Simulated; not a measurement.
**SrSnO3 (Pm-3m): a band-gap study from LDA to G0W0 at the band limit**

Aim: a best estimate of the quasiparticle gap of SrSnO3 (Pm-3m), with each correction and its cost laid out.

Calculated with an electronic-structure code; density functionals, hybrids, G0W0, plane waves, PAW.

The database entry behind the starting cell is an old determination (1946), so it need not match the best structure at ambient conditions.

## (1) The starting structure

Symmetry: Pm-3m, No. 221, cubic system. Conventional cell: a = 4.025 Å, b = 4.025 Å, c = 4.025 Å, α = 90.00°, β = 90.00°, γ = 90.00°. Nearest to Sr lie 12 O at 2.85 Å. Nearest to Sn lie 6 O at 2.01 Å. Nearest to O lie 2 Sn at 2.01 Å and 4 Sr at 2.85 Å. Farther neighbours and most contacts between anions are not listed.

The cell and positions come from the Crystallography Open Database and are kept as given unless a step says otherwise. The default PAW set here is soft_2. Its files were made with PBE.

## (2) LDA bands

The cheap functional maps the bands first; the places of the edges decide which points the dearer methods must see.

This step: DFT, LDA, plane waves, PAW.

input.yaml

```yaml
crystal:
  lattice:
    - [4.0254, 0.0, 0.0]
    - [0.0, 4.0254, 0.0]
    - [0.0, 0.0, 4.0254]
  atoms:
    - { symbol: Sr, position: [0.5, 0.5, 0.5] }
    - { symbol: Sn, position: [0.0, 0.0, 0.0] }
    - { symbol: O, position: [0.5, 0.0, 0.0] }
    - { symbol: O, position: [0.0, 0.5, 0.0] }
    - { symbol: O, position: [0.0, 0.0, 0.5] }
kpoints:
  mp_grid: { grid: [6, 6, 6] }
  band_path:
    path:
      - [[0.0, 0.0, 0.0], [0.0, 0.5, 0.0], [0.5, 0.5, 0.0], [0.0, 0.0, 0.0], [0.5, 0.5, 0.5], [0.0, 0.5, 0.0]]
      - [[0.5, 0.5, 0.5], [0.5, 0.5, 0.0]]
    npoints: 10
hamiltonian:
  xc: lda
scf:
  occupations: { method: fermi_dirac, width: 0.02 }
  n_extra_bands: 5
output:
  eigenvalues: true
  write_density: true
  write_potential: true
  elf: true
  volumetric_format: npy
```

Command:

```console
> dft run input.yaml --threads 3 --pin off --max-ram 92160MiB --backend cuda --events-out ev --progress --plain --runs-dir out --devices 1 --max-vram 13GiB  # rebuilt from the run's record
```

Numbers of over 12 decimals in the logs are rounded to 6 here.

The log of the run:

```text
scf.n_extra_bands = 5 over 21 filled bands (N_el = 42.0): the run solves 26 bands
GPUs: using 1 of 1 available (devices: 1).
Engine: dft, x86_64-unknown-linux-gnu
Pseudopotentials: kind: paw
Pseudopotential: Sr, paw, valence charge 10, recommended cutoff 420 eV (normal), Sr.paw
Pseudopotential: Sn, paw, valence charge 14, recommended cutoff 420 eV (normal), Sn.paw
Pseudopotential: O, paw, valence charge 6, recommended cutoff 420 eV (normal), O.paw
Functional definition: SPW92
  exchange = slater_x
  correlation = pw_c
device memory: the entry about to start is reckoned to put 0.9 GiB on a device that reports 63.9 GiB free (of which the cap on the GPU budget leaves the run 13.0 GiB)
GPU FFT provider: cuFFT
GPU libraries: cuBLAS 13.8.2, cuFFT 12.4.0, cuSOLVER 12.3.4
Crystal: 5 atoms, lattice volume = 65.227 Å³
Basis set: ecut = 420 eV, 1309 PW (Γ)
Bands: 26, of which v1, the nominal top of the filled ones, is band 21 counted from 1 (20 counted from 0)
Symmetry: 48 space group operations
Space group: Pm-3m (ITA 221), of the structure as read, at distance tolerance 4.0e-5 Å
k-points: 20 of 216
Non-local potential: Sr, projectors of the file, l = 0: 3, l = 1: 2, l = 2: 2
Non-local potential: Sn, projectors of the file, l = 0: 2, l = 1: 2, l = 2: 2, l = 3: 2
Non-local potential: O, projectors of the file, l = 0: 2, l = 1: 2, l = 2: 1
PAW form: soft (Blöchl's): semilocal exchange-correlation on the pseudo side does not see the compensation charge
PAW frozen core: Sr, regenerated for the run's functional, and the local potential with it (the file was generated under x = pbe(κ = 0.804, μ = 0.219515), c = pbe(β = 0.066725))
PAW frozen core: Sn, regenerated for the run's functional, and the local potential with it (the file was generated under x = pbe(κ = 0.804, μ = 0.219515), c = pbe(β = 0.066725))
PAW frozen core: O, regenerated for the run's functional, and the local potential with it (the file was generated under x = pbe(κ = 0.804, μ = 0.219515), c = pbe(β = 0.066725))
PAW one-centre angular grid: Sr, 110 points (default); XC on 64 Gauss nodes
PAW one-centre angular grid: Sn, 590 points (default); XC on 64 Gauss nodes
PAW one-centre angular grid: O, 110 points (default); XC on 64 Gauss nodes
Initial density: superposition of atomic densities (neutral atoms: chi_scale 0, normalization atom), corrected by the library's trained network
Initial wavefunctions: pseudopotential atomic-orbital guess
GPU buffer pool allocated for 19683 grid points (all kernels)
GPU transforms: local potential and band sums: pruned to the plane-wave sphere, on 27×27×27
Functional: x = slater, c = lda
SCF iter   1: F=—  HF=-10993.609074 eV  |F-HF|=—  |Δ(HF+E_count)|=         —  Δρ=1.74e-2  dr2=1.70e-1  ethr=1.77e-3  ⟨swp⟩=8.1  Hψ=3004  notcnv=0
preconditioner: auto → Resta (q_TF=auto, 2.535 Å⁻¹)  ε∞=3.7  [insulator: Δε(μ)=1.446 eV  Ē_g=17.652 eV  σ=0.020 eV  W_gap=1.00  n_scr=18 (ndim 8)  ℏωp=29.1 eV  f_vac=0.001  D(μ)=0.00/eV (n_scr^D=0)  ε∞_Penn≈3.7]
SCF iter   2: F=—  HF=-10993.561972 eV  |F-HF|=—  |Δ(HF+E_count)|=   4.71e-2  Δρ=4.81e-3  dr2=4.93e-3  ethr=4.04e-4  ⟨swp⟩=2.1  Hψ=907  notcnv=0  defer=17
SCF iter   3: F=—  HF=-10993.560184 eV  |F-HF|=—  |Δ(HF+E_count)|=   1.79e-3  Δρ=2.08e-3  dr2=1.51e-3  ethr=1.17e-5  ⟨swp⟩=2.0  Hψ=930  notcnv=0  defer=20
SCF iter   4: F=—  HF=-10993.559730 eV  |F-HF|=—  |Δ(HF+E_count)|=   4.54e-4  Δρ=5.96e-4  dr2=1.15e-4  ethr=3.60e-6  ⟨swp⟩=1.6  Hψ=664  notcnv=0  defer=20
SCF iter   5: F=—  HF=-10993.559702 eV  |F-HF|=—  |Δ(HF+E_count)|=   2.77e-5  Δρ=7.51e-5  dr2=2.40e-6  ethr=2.75e-7  ⟨swp⟩=2.9  Hψ=910  notcnv=0  defer=20
SCF iter   6: F=—  HF=-10993.559856 eV  |F-HF|=—  |Δ(HF+E_count)|=   1.54e-4  Δρ=7.09e-6  dr2=4.53e-8  ethr=2.38e-10  ⟨swp⟩=7.1  Hψ=2072  notcnv=0
SCF iter   7: F=-10993.559856 eV  HF=-10993.559856 eV  |F-HF|=2.66e-10  |Δ(HF+E_count)|=   2.22e-9  Δρ=1.22e-6  dr2=8.62e-10  ethr=1.08e-10  ⟨swp⟩=1.0  Hψ=1314  notcnv=0
SCF 1 converged in 7 iterations: F = -10993.559856 eV  dr2 = 8.62e-10
[...]
device memory: the entry about to start is reckoned to put 1.5 GiB on a device that reports 63.1 GiB free (of which the cap on the GPU budget leaves the run 13.0 GiB)
NSCF: frozen V_eff on 62 k-points, pencils in batches of 32, up to order 116
SCF converged after 7 iterations
Free energy (F): -10993.559856 eV
Harris-Foulkes:  -10993.559856 eV  (|F-HF|=2.66e-10)
Internal energy: -10993.559856 eV  (E = F + TS)
E sigma→0 (E₀):  -10993.559856 eV
Fermi energy:    10.366926 eV
--- Per-component energies (eV) ---
  E_band       = -93.395738
  E_kinetic    = 963.412307
  E_local      = -2355.375908  (includes V_loc(G=0)·N_el)
  E_nonlocal   = 331.595848
  E_hartree    = 1018.102044
  E_xc         = -767.334454
  E_vxc        = -540.223553  (∫ρ·V_xc dr)
  E_paw        = -7046.537202  (= ΣΔE_a)
  E_vpaw       = -529.015954  (= ΣTr[D̂ρ^β])
  E_aug_tail   = 0.007428  (compensation charges beyond the density's cutoff)
  E_ewald      = -3138.439715
  E_core_change = 1.009798  (= ΣΔE_core)
  E_smearing   = -0.000000  (= −TS)
  E_closure    = -0.000000  (closes the sum)
  Σ components = -10993.559856   (vs F -10993.559856, Δ=0.00e0)
--- Band table (eV; the first three rows and the last of 20) ---
  k-point 0: bands = [... 17 lower, 8.4027, 8.6751, 8.6751, 8.6751, 11.1612, 14.6622, 14.6622, 15.4190, ... 1 higher]
  k-point 1: bands = [... 17 lower, 8.3180, 8.3180, 8.6053, 8.6053, 12.1319, 15.0555, 15.0994, 15.9825, ... 1 higher]
  k-point 2: bands = [... 17 lower, 8.2050, 8.2050, 8.4311, 8.4311, 13.9894, 15.9115, 15.9787, 17.0044, ... 1 higher]
  k-point 19: bands = [... 17 lower, 8.9329, 9.5377, 9.5377, 9.5377, 15.0931, 15.0931, 15.0931, 18.3783, ... 1 higher]
```

Wall time 6.3 s (1 × NVIDIA H100 80GB HBM3 (shared by 6 runs) with 3 threads of AMD EPYC 7R13 (Zen 3), shared host); peak memory 0.94 GiB.

Reading the cycles: dr2 is the Hartree energy of the density residual (eV), the measure of convergence; HF is the Harris–Foulkes estimate of the energy, which meets the free energy F at convergence.

Numbers from this step:

```yaml
filled_bands: 21
gap: 1.624 eV
valence_top_at: R
conduction_bottom_at: Γ
least_direct_gap: 2.486 eV
```

The gap is indirect, with the least direct gap 0.86 eV higher.

The electronic bands at the labelled points (eV, zero at the top of the highest nominally filled band):

```tsv
point	band 18	band 19	band 20	band 21	band 22	band 23	band 24	band 25
Γ	-1.14	-0.86	-0.86	-0.86	1.62	5.12	5.12	5.88
halfway	-1.29	-1.29	-1.01	-1.01	3.49	5.93	6.00	7.11
X	-1.32	-1.32	-1.26	-1.26	5.62	6.82	6.90	7.56
halfway	-1.55	-1.49	-1.05	-0.57	6.28	7.25	7.72	7.96
M	-1.76	-1.76	-0.62	-0.08	7.11	7.73	8.50	8.80
halfway	-1.47	-1.20	-1.13	-0.57	4.53	6.43	6.83	7.46
Γ	-1.14	-0.86	-0.86	-0.86	1.62	5.12	5.12	5.88
halfway	-2.08	-0.66	-0.66	-0.60	5.10	6.87	6.87	7.44
R	-0.60	0.00	0.00	0.00	5.56	5.56	5.56	8.84
halfway	-1.40	-0.85	-0.73	-0.43	6.30	6.96	7.39	7.83
X	-1.32	-1.32	-1.26	-1.26	5.62	6.82	6.90	7.56
jump to R	-0.60	0.00	0.00	0.00	5.56	5.56	5.56	8.84
halfway	-0.70	-0.70	-0.61	-0.04	6.33	6.65	6.65	8.31
M	-1.76	-1.76	-0.62	-0.08	7.11	7.73	8.50	8.80
```

ELF in the ac plane at fractional y = 0.000, with atoms of Sn and O within 0.2 Å of it. It is the smooth field of the valence electrons, not physical close to the nuclei.

Values, 14 rows by 14 columns, each cell a mean:
```
0.01 0.03 0.15 0.20 0.54 0.77 0.65 0.55 0.73 0.76 0.36 0.20 0.10 0.02
0.07 0.12 0.20 0.18 0.46 0.74 0.81 0.80 0.80 0.70 0.30 0.19 0.18 0.10
0.19 0.20 0.17 0.13 0.25 0.52 0.73 0.77 0.67 0.45 0.17 0.14 0.19 0.20
0.37 0.35 0.25 0.14 0.11 0.23 0.46 0.52 0.38 0.19 0.10 0.17 0.30 0.36
0.76 0.75 0.62 0.37 0.11 0.07 0.11 0.14 0.09 0.07 0.19 0.45 0.70 0.76
0.64 0.76 0.78 0.61 0.23 0.07 0.04 0.04 0.04 0.09 0.38 0.67 0.80 0.73
0.32 0.64 0.83 0.72 0.36 0.10 0.03 0.02 0.04 0.14 0.52 0.77 0.80 0.55
0.49 0.71 0.81 0.68 0.30 0.08 0.03 0.03 0.04 0.11 0.46 0.73 0.81 0.65
0.76 0.77 0.68 0.44 0.13 0.06 0.08 0.10 0.07 0.07 0.23 0.52 0.74 0.77
0.56 0.52 0.38 0.20 0.08 0.13 0.30 0.36 0.23 0.11 0.11 0.25 0.46 0.54
0.19 0.20 0.16 0.12 0.20 0.44 0.68 0.72 0.61 0.37 0.14 0.13 0.18 0.20
0.12 0.16 0.20 0.16 0.38 0.68 0.81 0.83 0.78 0.62 0.25 0.17 0.20 0.15
0.01 0.04 0.16 0.20 0.52 0.77 0.71 0.64 0.76 0.75 0.35 0.20 0.12 0.03
0.01 0.01 0.12 0.19 0.56 0.76 0.49 0.32 0.64 0.76 0.37 0.19 0.07 0.01
```
Columns run along a (4.0 Å), rows up along c (4.0 Å). Atoms in or near the plane, at fractional coordinates: Sn at (0.00, 0.00), O at (0.50, 0.00), O at (0.00, 0.50).

Electrostatic potential energy in the ac plane at fractional y = 0.000, with atoms of Sn and O within 0.2 Å of it. With pseudopotentials it is smooth inside the atoms' cores, unlike the true potential.

Values in eV, 14 rows by 14 columns, each cell a mean:
```
 31  27  -1  -5   4 -13 -31 -35 -26  -6   2  -7  10  29
 15   6  -7  -1   8   3 -14 -18  -8   6   6  -4  -4  10
 -7  -7  -1   7  12  13  12  11  13  13  10   5  -4  -7
  1   3   8  11  13  14  15  15  15  14  13  10   6   2
-12  -3  10  13  14  15  15  15  15  15  14  13   6  -6
-32 -23   3  14  15  14  14  14  14  15  15  13  -8 -26
-39 -32  -6  13  15  14  14  14  14  15  15  11 -18 -35
-37 -29  -2  13  15  14  14  14  14  15  15  12 -14 -31
-18  -9  10  14  15  15  14  14  14  15  14  13   3 -13
  1   5  10  12  14  15  15  15  15  14  13  12   8   4
 -6  -5   2   8  12  14  13  13  14  13  11   7  -1  -5
  3  -3  -6   2  10  10  -2  -6   3  10   8  -1  -7  -1
 31  23  -3  -5   5  -9 -29 -32 -23  -3   3  -7   6  27
 31  31   3  -6   1 -18 -37 -39 -32 -12   1  -7  15  31
```
Columns run along a (4.0 Å; values clipped at the 3rd and 97th percentile), rows up along c (4.0 Å). Atoms in or near the plane, at fractional coordinates: Sn at (0.00, 0.00), O at (0.50, 0.00), O at (0.00, 0.50).

## (3) LDA+SOC

The many-body steps leave out spin-orbit coupling, so its effect is taken from a two-component run, with twice the bands.

This step: DFT, LDA with spin-orbit coupling, plane waves, PAW.

input.yaml, the sections that differ from step 2:

```yaml
kpoints:
  mp_grid: { grid: [6, 6, 6] }
  band_path:
    path: [[0.0, 0.0, 0.0], [0.0, 0.5, 0.0], [0.5, 0.5, 0.0], [0.5, 0.5, 0.5]]
    npoints: 1
scf:
  occupations: { method: fixed }
  n_extra_bands: 10
magnetization:
  noncollinear: true
  spin_orbit: true
output:
  eigenvalues: true
# crystal, hamiltonian: as in step 2
```

The log of the run:

```text
[...]
GPUs: using 1 of 1 available (devices: 1).
[...]
non-collinear run that drives no moment, with spin-orbit: no starting moment large enough to seed its density (crystal.atoms[].spin), no starting occupations that ask for one, no magnetisation constraint and no magnetic field, so the semilocal B_xc is pinned to zero
[...]
GPU FFT provider: cuFFT
[...]
k-point 0: bands = [... 38 lower, 8.6988, 8.6988, 8.6988, 8.6988, 11.1676, 11.1676, 14.6622, 14.6622, ... 6 higher]
  k-point 1: bands = [... 38 lower, 8.5801, 8.5801, 8.6287, 8.6287, 12.1360, 12.1360, 15.0554, 15.0554, ... 6 higher]
  k-point 2: bands = [... 38 lower, 8.4071, 8.4071, 8.4526, 8.4526, 13.9916, 13.9916, 15.9115, 15.9115, ... 6 higher]
  k-point 19: bands = [... 38 lower, 9.5425, 9.5425, 9.5425, 9.5425, 14.9479, 14.9479, 15.1494, 15.1494, ... 6 higher]
[key lines of the parts left out:]
SCF converged after 8 iterations
Magnetization: |M| = 0.0000 μB,  M = (+0.0000, +0.0000, +0.0000) μB
Free energy (F): -10996.192736 eV
Fermi energy:    9.542489 eV
```

Elapsed: 5 s, on 1 × NVIDIA H100 80GB HBM3 (shared by 6 runs) with 3 threads; peak memory 0.95 GiB.

This step gave:

- gap: 1.625 eV
- valence top at: R
- conduction bottom at: Γ
- least direct gap: 2.469 eV

The gap is that of LDA.

## (4) r2SCAN

The meta-GGA depends on the orbitals through the kinetic-energy density, which usually opens the gap somewhat.

This step: DFT, r2SCAN, plane waves, PAW.

input.yaml, as its differences from that of step 3:

```diff
@@ -17,9 +17,6 @@
 hamiltonian:
-  xc: lda
+  xc: r2scan
 scf:
   occupations: { method: fixed }
-  n_extra_bands: 10
-magnetization:
-  noncollinear: true
-  spin_orbit: true
+  n_extra_bands: 5
 output:
```

The log of the run:

```text
[...]
GPUs: using 1 of 1 available (devices: 1).
[...]
GPU FFT provider: cuFFT
GPU libraries: cuBLAS 13.8.2, cuFFT 12.4.0, cuSOLVER 12.3.4
Crystal: 5 atoms, lattice volume = 65.227 Å³
Basis set: ecut = 500 eV, 1647 PW (Γ), exchange–correlation on 120×120×120 points (64 copies of the dense FFT grid, shifted against one another)
[...]
--- Band table (eV; the first three rows and the last of 20) ---
  k-point 0: bands = [... 17 lower, 8.3920, 8.6986, 8.6986, 8.6986, 12.1008, 15.4283, 15.4283, 16.6205, ... 1 higher]
  k-point 1: bands = [... 17 lower, 8.3129, 8.3129, 8.6271, 8.6271, 13.0253, 15.8271, 15.8538, 17.1687, ... 1 higher]
  k-point 2: bands = [... 17 lower, 8.2061, 8.2061, 8.4504, 8.4504, 14.8998, 16.7191, 16.7213, 17.7962, ... 1 higher]
  k-point 19: bands = [... 17 lower, 9.0164, 9.5464, 9.5464, 9.5464, 15.9636, 15.9636, 15.9636, 19.4413, ... 1 higher]
[key lines of the parts left out:]
SCF converged after 6 iterations
Free energy (F): -11303.922411 eV
Fermi energy:    9.546393 eV
```

Run time: 7 s. Hardware: 1 × NVIDIA H100 80GB HBM3 (shared by 6 runs) with 3 threads; peak memory 0.96 GiB.

Numbers from this step:

* gap: 2.554 eV
* valence top at: R
* conduction bottom at: Γ
* least direct gap: 3.402 eV

The gap stands +0.93 eV against LDA.

## (5) HSE06

HSE06 mixes in a quarter of exact exchange at short range. Exchange couples all pairs of k points, which makes a full band path dear, so levels are read on the mesh and at chosen points.

This step: DFT, HSE06, plane waves, PAW.

input.yaml, as its differences from that of step 4:

```diff
@@ -12,3 +12,3 @@
 kpoints:
-  mp_grid: { grid: [6, 6, 6] }
+  mp_grid: { grid: [4, 4, 4] }
   band_path:
@@ -17,3 +17,3 @@
 hamiltonian:
-  xc: r2scan
+  xc: hse06
 scf:
```

The log of the run:

```text
[...]
GPUs: using 1 of 1 available (devices: 1).
[...]
davidson cushion auto → on  (no smearing: the cushion is to keep the highest requested band from converging to the state above it; pin scf.eigensolver.cushion to override)
[...]
GPU FFT provider: cuFFT
GPU libraries: cuBLAS 13.8.2, cuFFT 12.4.0, cuSOLVER 12.3.4
Crystal: 5 atoms, lattice volume = 65.227 Å³
Basis set: ecut = 420 eV, 1309 PW (Γ)
[...]
Fermi energy:    8.732791 eV
[...]
--- Band table (eV; the first three rows and the last of 10) ---
  k-point 0: bands = [... 17 lower, 7.5133, 7.8932, 7.8932, 7.8932, 12.2573, 15.6928, 15.6928, 16.6374, ... 1 higher]
  k-point 1: bands = [... 17 lower, 7.3626, 7.3626, 7.7233, 7.7233, 14.1405, 16.5378, 16.5832, 17.8754, ... 1 higher]
  k-point 2: bands = [... 17 lower, 7.3168, 7.3168, 7.4712, 7.4712, 16.4553, 17.4834, 17.5295, 18.2209, ... 1 higher]
  k-point 9: bands = [... 17 lower, 8.3460, 8.7328, 8.7328, 8.7328, 16.1613, 16.1613, 16.1613, 19.6575, ... 1 higher]
[key lines of the parts left out:]
Free energy (F): -11280.342701 eV
```

It took 10 s on 1 × NVIDIA H100 80GB HBM3 (shared by 6 runs) with 3 threads; peak memory 1.1 GiB; 11 s of CPU time.

Numbers from this step:

| Item | Value |
| --- | --- |
| gap | 3.525 eV |
| valence top at | R |
| conduction bottom at | Γ |
| least direct gap | 4.364 eV |

The gap stands +1.90 eV against LDA.

## (6) PBE0

PBE0 keeps its quarter of exact exchange at all distances, which suits crystals with ε∞ near 4 best.

This step: DFT, PBE0, plane waves, PAW.

input.yaml, as its differences from that of step 5:

```diff
@@ -17,3 +17,3 @@
 hamiltonian:
-  xc: hse06
+  xc: pbe0
 scf:
```

The log of the run:

```text
[...]
GPUs: using 1 of 1 available (devices: 1).
[...]
GPU FFT provider: cuFFT
GPU libraries: cuBLAS 13.8.2, cuFFT 12.4.0, cuSOLVER 12.3.4
Crystal: 5 atoms, lattice volume = 65.227 Å³
Basis set: ecut = 420 eV, 1309 PW (Γ)
Bands: 26, of which v1, the nominal top of the filled ones, is band 21 counted from 1 (20 counted from 0)
Symmetry: 48 space group operations
[...]
k-points: 10 of 64
[...]
Fermi energy:    8.337896 eV
[...]
--- Band table (eV; the first three rows and the last of 10) ---
  k-point 0: bands = [... 17 lower, 7.1119, 7.4987, 7.4987, 7.4987, 12.5951, 16.0459, 16.0459, 16.9772, ... 1 higher]
  k-point 1: bands = [... 17 lower, 6.9577, 6.9577, 7.3232, 7.3232, 14.5003, 16.8967, 16.9472, 18.2244, ... 1 higher]
  k-point 2: bands = [... 17 lower, 6.9107, 6.9107, 7.0652, 7.0652, 16.8374, 17.8504, 17.9044, 18.5976, ... 1 higher]
  k-point 9: bands = [... 17 lower, 7.9570, 8.3379, 8.3379, 8.3379, 16.5219, 16.5219, 16.5219, 20.0121, ... 1 higher]
[key lines of the parts left out:]
Free energy (F): -11279.694401 eV
```

It took 11 s on 1 × NVIDIA H100 80GB HBM3 (shared by 6 runs) with 3 threads; peak memory 1.1 GiB; 11 s of CPU time.

Numbers from this step:

| Quantity | Value |
| --- | --- |
| gap | 4.257 eV |
| valence top at | R |
| conduction bottom at | Γ |
| least direct gap | 5.096 eV |

The gap stands +2.63 eV against LDA.

(Part 1 of 3 ends here.)

[Paths, hosts, dates, memory and timing lines, banners, echoed tables and standing remarks are left out of the program output.]

[Logs are printed without paths, hosts, clocks, repeated set-up lines and the standing remarks that a program may print on its own settings, such as how far it seeks lower states.]

[Runs of the session that timed out or met a known fault of the program may be left out.]

[Cells called generated may have been cut or substituted from an entry of the Crystallography Open Database or the Materials Project.]

[Hosts, paths, dates, database ids (printed as entryN), source tags and the programs' standing remarks are cut or masked in the printed files.]
